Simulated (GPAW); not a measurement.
# Monolayer T-TaS2, strain -4 %: surface electronic structure, part 2 of 3

How far below the vacuum do the levels of monolayer T-TaS2, strain -4 % lie, and where along the normal do they sit? The plain 1×1 cell leaves out the charge-density wave that the real sheet forms. Spin–orbit coupling is left out of the bands unless a step names it.

GPAW 26.7.0; DFT, PBEsol, PAW datasets of GPAW, plane waves, scalar-relativistic.

So far: Set-up; Relaxation.

## 2. Relaxation (continued)

Relaxation path:

```tsv
step	energy less that of the first step (eV)	largest force (eV/Å)
1	0.0000	2.0870
2	-0.1072	1.5887
3	-0.2566	0.0201
```

The atoms that moved most (Å):

```tsv
atom	dx	dy	dz	length
S1	0.000	0.000	0.125	0.125
S3	0.000	0.000	-0.125	0.125
```

Final coordinates:

```xyz
3
Lattice="3.2160 0.0000 0.0000 -1.6080 2.7851 0.0000 0.0000 0.0000 17.9300" Properties=species:S:1:pos:R:3
S     0.0000    1.8568   10.5549
Ta    0.0000    0.0000    8.9650
S     1.6080    0.9284    7.3751
```

Numbers from this step:

```
free energy               : -22.36 eV
Fermi energy              : -0.4505 eV
site moments              : 0, -0.001, 0 μB
absolute magnetization    : 0 μB
work function, upper face : 5.047 eV
work function, lower face : 5.047 eV
```

The relaxation ends 86 meV an atom lower, with a reported largest force of 0.020 eV/Å.

## 3. Bands by layer

The main run: bands along the zone's path, the DOS and the planar potential.

run.py

```python
import json
import numpy as np
from ase import Atoms
from ase.parallel import paropen
from gpaw import GPAW, PW, FermiDirac, Mixer, MixerDif, setup_paths

setup_paths.insert(0, '.')
atoms = Atoms(['S', 'Ta', 'S'],
              cell=[[3.216, 0.0, 0.0], [-1.608, 2.785138, 0.0], [0.0, 0.0, 17.93]],
              scaled_positions=[[0.333334, 0.666666, 0.588671], [0.0, -0.0, 0.5], [0.666666, 0.333334, 0.411329]],
              pbc=(True, True, True),
              magmoms=[0.0, -0.6, 0.0])
params = dict(mode=PW(420),
              xc='PBEsol',
              kpts={'size': (12, 12, 1), 'gamma': True},
              occupations=FermiDirac(0.02),
              nbands=-8,
              maxiter=200,
              txt='gs.txt',
              mixer=MixerDif(0.05, 8, 80))
atoms.calc = calc = GPAW(**params)
atoms.get_potential_energy()
ef = calc.get_fermi_level()
nk, ns = len(calc.get_ibz_k_points()), calc.get_number_of_spins()
out = dict(free=atoms.get_potential_energy(force_consistent=True), ef=ef, nel=calc.get_number_of_electrons(), cell=atoms.cell[:], frac=atoms.get_scaled_positions(wrap=False),
           eig=[[calc.get_eigenvalues(k, s) for k in range(nk)] for s in range(ns)], forces=atoms.get_forces(apply_constraint=False), moments=atoms.get_magnetic_moments())
out['v'] = calc.get_electrostatic_potential().mean(axis=(0, 1))
out['site_potential'] = calc.get_atomic_electrostatic_potentials()
dos = calc.dos(shift_fermi_level=False)
e = ef + np.arange(-30, 12, 0.05)
out['e'], out['dos'] = e - ef, dos.raw_dos(e, width=0.12)
kpts = [[0.333333, 0.333333, 0.0], [0.316667, 0.316667, 0.0], [0.3, 0.3, 0.0], [0.283333, 0.283333, 0.0], ..., [0.35, 0.3, 0.0]]  # list cut here
bands = calc.fixed_density(kpts=kpts, symmetry='off', txt='bands.txt', convergence={'bands': -2})
out['band_e'] = [[bands.get_eigenvalues(k, s) for k in range(len(kpts))] for s in range(ns)]
bands.write('bands.gpw', mode='all')
with paropen('out.json', 'w') as f:
    json.dump(out, f, default=lambda a: a.tolist())
```

On the command line:

```bash
$ gpaw-setup -f PBEsol S > setup.log
$ gpaw-setup -f PBEsol Ta > setup.log
$ OMP_NUM_THREADS=1 mpirun -n 4 gpaw python run.py > run.log
```

Numbers of over 12 decimals in the logs are rounded to 6 here.

Output:

```text
__  _  _
 | _ |_)|_||  |
 |__||  | ||/\| - 26.7.0

units:  Angstrom and eV
cores:  4
OpenMP: True

Versions:

Paths:

Git-hashes:

OMP_NUM_THREADS: 1

Environment variables:
  GPAW_CPUPY:          False
  GPAW_DEBUG:          False
  GPAW_MPI_BACKEND:    cgpaw
  GPAW_MPI_OPTIONS:    None
  GPAW_NO_C_EXTENSION: False
  GPAW_NO_GPU_MPI:     False
  GPAW_TRACE:          False
  GPAW_USE_GPUS:       False

Input parameters:
  mode=PW(ecut=420.0),
  kpts=MonkhorstPack(size=(12, 12, 1), gamma=True),
  maxiter=200,
  mixer=Pulay(name='pulay', nmaxold=8, beta=0.05, weight=80, sigma=0.015, g_ss=None),
  nbands=-8,
  occupations=Occupations(name='fermi-dirac', width=0.02, fixmagmom=False),
  xc=XC(name='PBEsol')

Diagonalizing LCAO Hamiltonian
Converting LCAO to pw mode

         S

       Ta
            S

Atoms  # Å, Bohr magnetons
|   | symbol |        x |        y |         z |    initial magnetic moments |
|---|--------|----------|----------|-----------|-----------------------------|
| 0 |      S | 0.000003 | 1.856757 | 10.554871 | ( 0.0000,  0.0000,  0.0000) |
| 1 |     Ta | 0.000000 | 0.000000 |  8.965000 | ( 0.0000,  0.0000, -0.6000) |
| 2 |      S | 1.607997 | 0.928381 |  7.375129 | ( 0.0000,  0.0000,  0.0000) |

Unit cell  # Å
| periodic |         x |        y |         z |   lengths |     angles |
|----------|-----------|----------|-----------|-----------|------------|
|      yes |  3.216000 | 0.000000 |  0.000000 |  3.216000 |  90.000000 |
|      yes | -1.608000 | 2.785138 |  0.000000 |  3.216000 |  90.000000 |
|      yes |  0.000000 | 0.000000 | 17.930000 | 17.930000 | 119.999997 |

Number of symmetries: 2
Symmetry operations  # r_c * U_cc + t_c -> r_c
|   | kind |            matrix            |
|---|------|------------------------------|
| 0 |  E   |  1, 0, 0,  0, 1, 0,  0, 0, 1 |
| 1 |  i   | -1, 0, 0,  0,-1, 0,  0, 0,-1 |

BZ-sampling:
  Number of BZ points: 144
  Number of IBZ points: 74

  Monkhorst-Pack size: [12, 12, 1]
  Monkhorst-Pack shift: [0.041667, 0.041667, 0.0]

K-points  # in reciprocal-cell coordinates
|     |                                coordinates |     weight |
|-----|--------------------------------------------|------------|
|   0 | ( -0.00000000,  -0.00000000,   0.00000000) | 0.00694444 |
|   1 | ( -0.00000000,   0.08333333,   0.00000000) | 0.01388889 |
|   2 | ( -0.00000000,   0.16666667,   0.00000000) | 0.01388889 |
|   3 | ( -0.00000000,   0.25000000,   0.00000000) | 0.01388889 |
|   4 | ( -0.00000000,   0.33333333,   0.00000000) | 0.01388889 |
|   5 | ( -0.00000000,   0.41666667,   0.00000000) | 0.01388889 |
|   6 | ( -0.00000000,   0.50000000,   0.00000000) | 0.00694444 |
|   7 | (  0.08333333,  -0.41666667,   0.00000000) | 0.01388889 |
|   8 | (  0.08333333,  -0.33333333,   0.00000000) | 0.01388889 |
|   9 | (  0.08333333,  -0.25000000,   0.00000000) | 0.01388889 |
| ... |                                            |            |
|  73 | (  0.50000000,   0.50000000,   0.00000000) | 0.00694444 |

Plane wave coefficients: 3191
Cutoff: 420.0 eV

Spin-components: 2 (collinear spins)
Bands:           21
Projectors:      16
Spin-degeneracy: 1
Datatype:        complex128

  Storage: CPU
  Wave functions: 158_682_048 bytes (39_670_512 per core)
  Projectors: 86_897_312 bytes (21_724_328 per core)

Parallelization:
  kpt:    4
  domain: 1
  band:   1

Density:
  Valence electrons: 25.0
  Components: 2
  Grid points: [16 16 90]
  Charge: 0.0  # |e|

Potential:
  Grid points: [16 16 90]

species:
  S:
    name:    Sulfur
    Z:       16.0
    valence: 6
    core:    10
    charge:  0.0  # [|e|]
    compensation charges:
      type: gauss
      rc: 0.24  # [Å]
      lmax: 2
    cutoffs:
      filter: 1.77  # [Å]
      core: 1.66  # [Å]
    projectors
    | kind |    occ | energy [eV] | rcut [Å] |
    |------|--------|-------------|----------|
    |   3s |  2.000 |     -17.192 |    0.974 |
    |   3p |  4.000 |      -6.978 |    0.979 |
    |    s |        |      10.020 |    0.974 |
    |    p |        |      20.234 |    0.979 |
    |    d |        |       0.000 |    0.900 |

    Using partial waves for S as LCAO basis

  Ta:
    name:    Tantalum
    Z:       73.0
    valence: 13
    core:    60
    charge:  0.0  # [|e|]
    compensation charges:
      type: gauss
      rc: 0.42  # [Å]
      lmax: 2
    cutoffs:
      filter: 2.36  # [Å]
      core: 3.45  # [Å]
    projectors
    | kind |    occ | energy [eV] | rcut [Å] |
    |------|--------|-------------|----------|
    |   5s |  2.000 |     -72.818 |    1.365 |
    |   6s |  2.000 |      -5.457 |    1.365 |
    |   5p |  6.000 |     -39.444 |    1.349 |
    |   6p |  0.000 |      -1.369 |    1.349 |
    |   5d |  3.000 |      -3.632 |    1.307 |
    |    d |        |      23.579 |    1.307 |

    Using partial waves for Ta as LCAO basis

Reference energy: -445726.538969  # eV

eigensolver:
  PPCG
  Converge bands: occupied
  niter=2

density mixing:
  Pulay-Mixer
  Linear mixing parameters: 0.05
  Old densities: 8
  Fourier metric: weight=80, sigma=0.015

occupation numbers:
  Fermi-Dirac:
    width: 0.0200  # eV

poisson solver:
  ecut: 3360.0  # eV

xc functional:
  name: PBEsol with 2 nearest neighbor stencil

Initialization done in: 1.386 s

convergence criteria:
- Maximum [total energy] change in last 3 cyles: 0.0005 eV / valence electron
- Maximum integral of absolute [dens]ity change: 0.0001 electrons / valence electron
- Maximum integral of absolute [eigenst]ate change: 4e-08 eV^2 / valence electron
maximum number of iterations: 200

SCF iterations
|iter     |     time |      energy | eigst |  dens |  magmom |
|---------|----------|-------------|-------|-------|---------|
|iter:   1|       0s |  -22.821778 | +0.27 |       |  -0.5989|
|iter:   2|       2s |  -22.782760 | -1.16 | -1.06 |  -0.5793|
|iter:   3|       5s |  -22.445149 | -1.55 | -1.09 |  -0.4634|
|iter:   4|       8s |  -22.417186 | -2.53 | -1.33 |  -0.4238|
|iter:   5|      10s |  -22.407092 | -2.16 | -1.40 |  -0.3005|
|iter:   6|      13s |  -22.407414c| -3.11 | -1.64 |  -0.1804|
|iter:   7|      15s |  -22.407953c| -3.83 | -2.10 |  -0.1490|
|iter:   8|      18s |  -22.408879c| -4.32 | -2.29 |  -0.1092|
|iter:   9|      21s |  -22.409014c| -4.24 | -2.50 |  -0.0908|
|iter:  10|      23s |  -22.409041c| -5.22 | -2.66 |  -0.0863|
|iter:  11|      26s |  -22.409285c| -5.18 | -2.77 |  -0.0619|
|iter:  12|      28s |  -22.409340c| -5.84 | -2.97 |  -0.0537|
|iter:  13|      31s |  -22.409477c| -4.90 | -3.03 |  -0.0164|
|iter:  14|      33s |  -22.409481c| -5.96 | -3.51 |  -0.0117|
|iter:  15|      36s |  -22.409483c| -6.91 | -3.59 |  -0.0099|
|iter:  16|      39s |  -22.409488c| -6.46 | -3.63 |  -0.0043|
|iter:  17|      41s |  -22.409488c| -7.32 | -3.88 |  -0.0040|
|iter:  18|      44s |  -22.409489c| -7.46c| -4.12c|  -0.0022|

Converged in 18 steps
SCF loop duration: 46.482 s (2.582 s/step)
Energy contributions relative to reference atoms: (reference = -445726.538969)

Energy contributions:
  Kinetic:          26.143377
  Coulomb:         -26.735224
  Zero:             -0.172727
  External:          0.000000
  Xc:              -21.643463
  Entropy:          -0.002903
  Spinorbit:         0.000000
  ----------------------------
  Free energy:     -22.410940
  Extrapolated:    -22.409489

dipole moment: (-5.777881, -10.007584, -0.000009)  # |e|*Ang

Total magnetic moment: (0.000000, 0.000000, -0.002233)

Local magnetic moments
|        x |        y |         z |
|----------|----------|-----------|
| 0.000000 | 0.000000 | -0.000348 |  # S    0
| 0.000000 | 0.000000 | -0.000784 |  # Ta   1
| 0.000000 | 0.000000 | -0.000348 |  # S    2

Fermi level: -0.530
Eigenvalues  # (at kpt = [-0.000, -0.000, 0.000])
| band index |      eig [eV] | occ [0-1] |      eig [eV] | occ [0-1] |
|------------|---------------|-----------|---------------|-----------|
|          0 |       -68.795 |     1.000 |       -68.795 |     1.000 |
|        ... |               |           |               |           |
|          4 |       -15.448 |     1.000 |       -15.449 |     1.000 |
|          5 |       -13.969 |     1.000 |       -13.970 |     1.000 |
|          6 |        -7.090 |     1.000 |        -7.091 |     1.000 |
|          7 |        -3.860 |     1.000 |        -3.861 |     1.000 |
|          8 |        -3.860 |     1.000 |        -3.861 |     1.000 |
|          9 |        -3.393 |     1.000 |        -3.393 |     1.000 |
|         10 |        -0.687 |     1.000 |        -0.688 |     1.000 |
|         11 |        -0.687 |     1.000 |        -0.688 |     1.000 |
|         12 |        -0.509 |     0.259 |        -0.511 |     0.275 |
|         13 |        -0.093 |     0.000 |        -0.094 |     0.000 |
|         14 |        -0.093 |     0.000 |        -0.094 |     0.000 |
|         15 |         3.737 |     0.000 |         3.736 |     0.000 |
|         16 |         3.737 |     0.000 |         3.736 |     0.000 |
|         17 |         4.098 |     0.000 |         4.097 |     0.000 |
|         18 |         4.299 |     0.000 |         4.298 |     0.000 |
|         19 |         5.099 |     0.000 |         5.099 |     0.000 |
|         20 |         5.479 |     0.000 |         5.478 |     0.000 |

No gap
No difference between direct/indirect transitions

Forces  # eV/Ang
|        x |        y |        z |
|----------|----------|----------|
|  0.00003 | -0.00001 | -0.12346 |  # S    0
|  0.00000 |  0.00000 |  0.00000 |  # Ta   1
| -0.00003 |  0.00001 |  0.12346 |  # S    2

Force computation time: 0.194  # s

timing:  # [seconds]
  Total:  72.668  # ━━━━━━━━━━━━━━━━━━━━━━━━━━━━━━━━━━━━━━━━━━━━━━━━━━━━━━━━━
  Init:    1.071  # ━
  SCF:    46.482  # ━━━━━━━━━━━━━━━━━━━━━━━━━━━━━━━━━━━━╸
  Forces:  0.194  #

Max RSS: 305.477  # MiB
```

Elapsed: 74 s, on 4 MPI ranks of Arm Neoverse V2, shared host.

This step gave:

```yaml
free_energy: -22.41 eV
fermi_energy: -0.5301 eV
work_function_upper_face: 5.108 eV
work_function_lower_face: 5.108 eV
dos_at_the_fermi_level: 1.842 states/eV/cell
```

A(k,E), total, spin up over k along the path and E. Zero: Fermi level.

Values in eV⁻¹, 12 rows by 16 columns, each cell a mean:
```
0.6 1.0 0.6 0.9 1.7 1.8 2.3 2.1 1.4 1.6 1.2 0.2 0.9 1.2 0.9 0.7
0.4 0.9 1.6 1.0 0.1 0.1 0.1 0.1 0.5 0.2 0.4 1.7 1.2 1.5 1.2 0.1
1.8 0.1 0.0 0.4 0.9 0.1 0.0 0.0 0.4 1.4 1.6 0.2 0.0 0.0 0.7 2.1
0.9 1.7 1.7 1.0 1.2 1.8 1.1 1.7 1.5 0.5 0.0 0.0 0.0 0.0 0.4 0.7
0.0 0.0 0.2 0.8 1.0 1.0 3.2 1.8 0.9 0.5 0.0 0.0 0.0 0.4 0.7 0.0
0.0 0.0 0.0 0.1 0.4 1.4 0.4 1.2 1.0 1.1 1.5 1.4 1.2 0.5 0.0 0.0
0.0 0.1 0.7 1.0 1.8 1.4 0.2 0.8 1.5 1.4 1.0 0.5 0.6 0.6 0.1 0.0
1.5 1.2 1.2 2.0 1.5 1.1 2.2 1.6 1.5 1.3 1.5 1.7 1.5 1.5 1.3 1.4
1.2 2.4 2.0 0.9 0.7 0.9 0.2 0.8 0.8 0.8 0.8 1.1 1.2 1.7 2.3 1.5
2.3 1.1 1.7 1.9 0.9 0.1 0.0 0.0 0.3 1.6 1.4 1.0 0.9 1.0 1.0 2.2
0.6 0.9 0.3 0.1 0.7 0.8 0.8 0.8 0.9 0.3 0.6 0.6 0.1 0.3 0.9 0.7
0.0 0.0 0.0 0.0 0.0 0.0 0.1 0.1 0.0 0.0 0.0 0.3 0.9 0.8 0.1 0.0
```
Columns: k along the path (Å⁻¹) from 0 to 3.08; rows upwards: E (eV) from -7.7 to 4.59.

A(k,E), total, spin dn over k along the path and E. Zero: Fermi level.

Values in eV⁻¹, 12 rows by 16 columns, each cell a mean:
```
0.6 1.0 0.6 0.9 1.7 1.8 2.3 2.1 1.4 1.6 1.2 0.2 0.9 1.2 0.9 0.7
0.4 0.9 1.6 1.0 0.1 0.1 0.1 0.1 0.5 0.2 0.4 1.7 1.2 1.5 1.3 0.1
1.8 0.1 0.0 0.4 0.9 0.1 0.0 0.0 0.4 1.4 1.6 0.2 0.0 0.0 0.7 2.1
0.9 1.7 1.7 1.0 1.2 1.8 1.1 1.7 1.5 0.5 0.0 0.0 0.0 0.0 0.4 0.7
0.0 0.0 0.2 0.8 1.0 0.9 3.2 1.8 0.9 0.5 0.0 0.0 0.0 0.4 0.7 0.0
0.0 0.0 0.0 0.1 0.4 1.4 0.4 1.2 1.0 1.1 1.5 1.4 1.2 0.5 0.0 0.0
0.0 0.1 0.7 1.0 1.8 1.4 0.2 0.8 1.5 1.4 1.0 0.5 0.6 0.6 0.1 0.0
1.5 1.2 1.2 2.0 1.5 1.1 2.2 1.6 1.5 1.3 1.5 1.7 1.5 1.5 1.3 1.4
1.2 2.4 2.0 0.9 0.7 0.9 0.2 0.8 0.8 0.8 0.8 1.1 1.2 1.7 2.3 1.5
2.3 1.1 1.7 1.9 0.9 0.1 0.0 0.0 0.3 1.6 1.4 1.0 0.9 1.0 1.0 2.2
0.6 0.9 0.3 0.1 0.7 0.8 0.8 0.8 0.9 0.3 0.6 0.6 0.1 0.3 0.9 0.7
0.0 0.0 0.0 0.0 0.0 0.0 0.1 0.1 0.0 0.0 0.0 0.3 0.9 0.8 0.1 0.0
```
Columns: k along the path (Å⁻¹) from 0 to 3.08; rows upwards: E (eV) from -7.7 to 4.59.

(Part 2 of 3 ends here.)

[Logs are printed without paths, hosts, clocks, repeated set-up lines and the standing remarks that a program may print on its own settings, such as how far it seeks lower states.]

[Hosts, paths, dates, database ids (printed as entryN), source tags and the programs' standing remarks are cut or masked in the printed files.]

[Maps of the electrostatic potential energy from the unnamed code leave out the sawtooth potential of an applied field or a dipole correction, so their vacuum need not be flat; work functions include it.]
